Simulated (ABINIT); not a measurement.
# Li3OBr (Pm-3m): RPA correlation energy against the basis, part 2 of 2

Wanted: RPA correlation energy of Li3OBr (Pm-3m), with cost.

ABINIT 10.8.3.22 (patched build); LDA and many-body steps on it, plane waves.

So far. Step 2 (Empty states on the mesh, 2×2×2 mesh, 212 bands): On this mesh the gap is 4.253 eV. Step 3 (RPA energy: 2×2×2 mesh, 41 bands, screening to 43.5 eV): Local fields lower ε∞ by 9 %. On a Γ-centred mesh this coarse the value itself is usually too large, while a short band sum pulls it down.

### Step 5. RPA energy: 2×2×2 mesh, 130 bands, screening to 108.8 eV

Level of this step: RPA screening on LDA, plane waves, norm-conserving pseudopotentials (ABINIT).

Contents of run.abi:

```
acell 3*1.0 Angstrom
rprim 
  3.948643000000 0.000000000000 0.000000000000
  0.000000000000 3.948643000000 0.000000000000
  0.000000000000 0.000000000000 3.948643000000
ntypat 3
znucl 3 35 8
natom 5
typat 1 1 1 2 3
xred 
  0.500000000000 0.000000000000 0.000000000000
  0.000000000000 0.000000000000 0.500000000000
  0.000000000000 0.500000000000 0.000000000000
  0.500000000000 0.500000000000 0.500000000000
  0.000000000000 0.000000000000 0.000000000000
pp_dirpath "pseudos"
pseudos "Li.upf, Br.upf, O.upf"
ecut 36
ngkpt 2 2 2
nshiftk 1
shiftk 0 0 0
kptopt 1
chksymbreak 0
istwfk *1
occopt 1
irdwfk 1
optdriver 3
nband 130
ecuteps 4
inclvkb 2
awtr 1
symchi 1
gwcalctyp 1
nfreqre 0
nfreqim 8
gwrpacorr 1
indata_prefix "in"
outdata_prefix "out"
tmpdata_prefix "tmp"
```

Run with:

```sh
> abinit run.abi > log
```

Numbers of over 12 decimals in the logs are rounded to 6 here.

What it wrote:

```text
.Version 10.8.3.22 of ABINIT. v10.8.2 released Aug 2026.

 Symmetries : space group Pm -3 m (#221); Bravais cP (primitive cubic)
[... echo of the input left out ...]
== DATASET  1 ==================================================================
-   mpi_nproc: 1, omp_nthreads: -1 (-1 if OMP is not activated)

--- !DatasetInfo
iteration_state: {dtset: 1, }
dimensions: {natom: 5, nkpt: 4, mband: 130, nsppol: 1, nspinor: 1, nspden: 1, mpw: 4337, }
cutoff_energies: {ecut:  36.0, pawecutdg:  -1.0, }
[...]
[... chi0 elements left out ...]
  [... further frequencies ...]

 For q-point:  0.000010 0.000020 0.000030
  dielectric constant =   4.4687
  dielectric constant without local fields =   5.0224

  Average fulfillment of the sum rule on Im[epsilon] for q-point    1 :     77.23  [%]
[... wings left out ...]
  q-point number  2        q = ( 0.500000, 0.000000, 0.000000) [r.l.u.]
--------------------------------------------------------------------------------
[... chi0 elements left out ...]
  [... further frequencies ...]

  Average fulfillment of the sum rule on Im[epsilon] for q-point    2 :     82.33  [%]

 [... 2 further q-points ...]
```

The job ended after 21 s (1 MPI rank of Arm Neoverse V2, shared host; peak memory 0.28 GiB).

Numbers from this step:

- ε∞ with local fields, on this mesh, along the program's q direction: 4.469
- the same without local fields: 5.022
- plasma frequency: 22.20 eV
- plane waves in the screening matrix: 171
- RPA correlation energy: -17.30 eV

### Step 6. RPA energy: 2×2×2 mesh, 194 bands, screening to 144.2 eV

run.abi: that of step 5 with these lines changed.

```diff
@@ -27,4 +27,4 @@
 optdriver 3
-nband 130
-ecuteps 4
+nband 194
+ecuteps 5.3
 inclvkb 2
```

Run with:

```sh
> abinit run.abi > log
```

What it wrote:

```text
.Version 10.8.3.22 of ABINIT. v10.8.2 released Aug 2026.

 Symmetries : space group Pm -3 m (#221); Bravais cP (primitive cubic)
[... echo of the input left out ...]
== DATASET  1 ==================================================================
-   mpi_nproc: 1, omp_nthreads: -1 (-1 if OMP is not activated)

--- !DatasetInfo
iteration_state: {dtset: 1, }
dimensions: {natom: 5, nkpt: 4, mband: 194, nsppol: 1, nspinor: 1, nspden: 1, mpw: 4337, }
cutoff_energies: {ecut:  36.0, pawecutdg:  -1.0, }
[...]
[... chi0 elements left out ...]
  [... further frequencies ...]

 For q-point:  0.000010 0.000020 0.000030
  dielectric constant =   4.4612
  dielectric constant without local fields =   5.0240

  Average fulfillment of the sum rule on Im[epsilon] for q-point    1 :     84.66  [%]
[... wings left out ...]
  q-point number  2        q = ( 0.500000, 0.000000, 0.000000) [r.l.u.]
--------------------------------------------------------------------------------
[... chi0 elements left out ...]
  [... further frequencies ...]

  Average fulfillment of the sum rule on Im[epsilon] for q-point    2 :     88.49  [%]

 [... 2 further q-points ...]
```

Wall time 40 s (1 MPI rank); peak memory 0.38 GiB.

Numbers from this step:

```yaml
eps_infinity_with_local_fields_on_this_mesh_along_the_program_s_q_direction: 4.461
the_same_without_local_fields: 5.024
plasma_frequency: 22.20 eV
plane_waves_in_the_screening_matrix: 251
rpa_correlation_energy: -19.88 eV
```

### Step 7. RPA energy: 2×2×2 mesh, 75 bands, screening to 136.1 eV, 2 frequencies

run.abi: that of step 6 with these lines changed.

```diff
@@ -27,4 +27,4 @@
 optdriver 3
-nband 194
-ecuteps 5.3
+nband 75
+ecuteps 5
 inclvkb 2
@@ -34,3 +34,3 @@
 nfreqre 0
-nfreqim 8
+nfreqim 2
 gwrpacorr 1
```

Run with:

```sh
> abinit run.abi > log
```

What it wrote:

```text
.Version 10.8.3.22 of ABINIT. v10.8.2 released Aug 2026.

 Symmetries : space group Pm -3 m (#221); Bravais cP (primitive cubic)
[... echo of the input left out ...]
== DATASET  1 ==================================================================
-   mpi_nproc: 1, omp_nthreads: -1 (-1 if OMP is not activated)

--- !DatasetInfo
iteration_state: {dtset: 1, }
dimensions: {natom: 5, nkpt: 4, mband: 75, nsppol: 1, nspinor: 1, nspden: 1, mpw: 4337, }
cutoff_energies: {ecut:  36.0, pawecutdg:  -1.0, }
[...]
[... chi0 elements left out ...]
  [... further frequencies ...]

 For q-point:  0.000010 0.000020 0.000030
  dielectric constant =   4.4535
  dielectric constant without local fields =   5.0159

  Average fulfillment of the sum rule on Im[epsilon] for q-point    1 :     61.81  [%]
[... wings left out ...]
  q-point number  2        q = ( 0.500000, 0.000000, 0.000000) [r.l.u.]
--------------------------------------------------------------------------------
[... chi0 elements left out ...]
  [... further frequencies ...]

  Average fulfillment of the sum rule on Im[epsilon] for q-point    2 :     69.62  [%]

 [... 2 further q-points ...]
```

Run time: 10 s. Hardware: 1 MPI rank; peak memory 0.2 GiB.

This step gave:

| Property | Result |
| --- | --- |
| ε∞ with local fields, on this mesh, along the program's q direction | 4.454 |
| the same without local fields | 5.016 |
| plasma frequency | 22.20 eV |
| plane waves in the screening matrix | 251 |
| RPA correlation energy | -15.56 eV |

### Step 8. The rungs together

Times are wall times on 1 MPI rank of Arm Neoverse V2, shared host, good to a factor of about two.

```
bands  cutoff (eV)  plane waves  frequencies  E_c (eV/atom)   time
   41         43.5           33            8         -1.516  5.1 s
   75         70.7           81            8         -2.573  9.4 s
  130        108.8          171            8         -3.459   21 s
  194        144.2          251            8         -3.976   40 s
   75        136.1          251            2         -3.111   10 s
```

### Step 9. What came out

| Property | Result |
| --- | --- |
| 2×2×2 mesh, 41 bands, screening to 43.5 eV | -1.516 eV/atom |
| 2×2×2 mesh, 75 bands, screening to 70.7 eV | -2.573 eV/atom |
| 2×2×2 mesh, 130 bands, screening to 108.8 eV | -3.459 eV/atom |
| 2×2×2 mesh, 194 bands, screening to 144.2 eV | -3.976 eV/atom |
| limit by the two highest rungs | -4.96 eV/atom |

**Reading.** Rows off the diagonal of bands and cutoff are checks and stay out of the ladder. The energy is still falling: −0.517 eV/atom over the last rung. A line in cutoff^(−3/2) puts the limit near -4.96 eV/atom, 25 % beyond the top rung; the pair below gives -4.43, so the estimate is rough. The value holds the valence electrons of these pseudopotentials alone, on one mesh; differences between structures converge far faster than the total.

[Paths, hosts, dates, memory and timing lines, banners, echoed tables and standing remarks are left out of the program output.]

[Logs are printed without paths, hosts, clocks, repeated set-up lines and the standing remarks that a program may print on its own settings, such as how far it seeks lower states.]

[Runs of the session that timed out or met a known fault of the program may be left out.]

[Hosts, paths, dates, database ids (printed as entryN), source tags and the programs' standing remarks are cut or masked in the printed files.]

[G0W0 gaps are taken among the corrected bands and points alone; a level outside them can change the order at an edge.]

[Where the unnamed code stands beside ABINIT at settings called matched, ABINIT's density can come from a denser mesh and the files from another edition; pairs whose starting gaps differed by over 0.03 eV were left out, so agreement reads better than it is.]
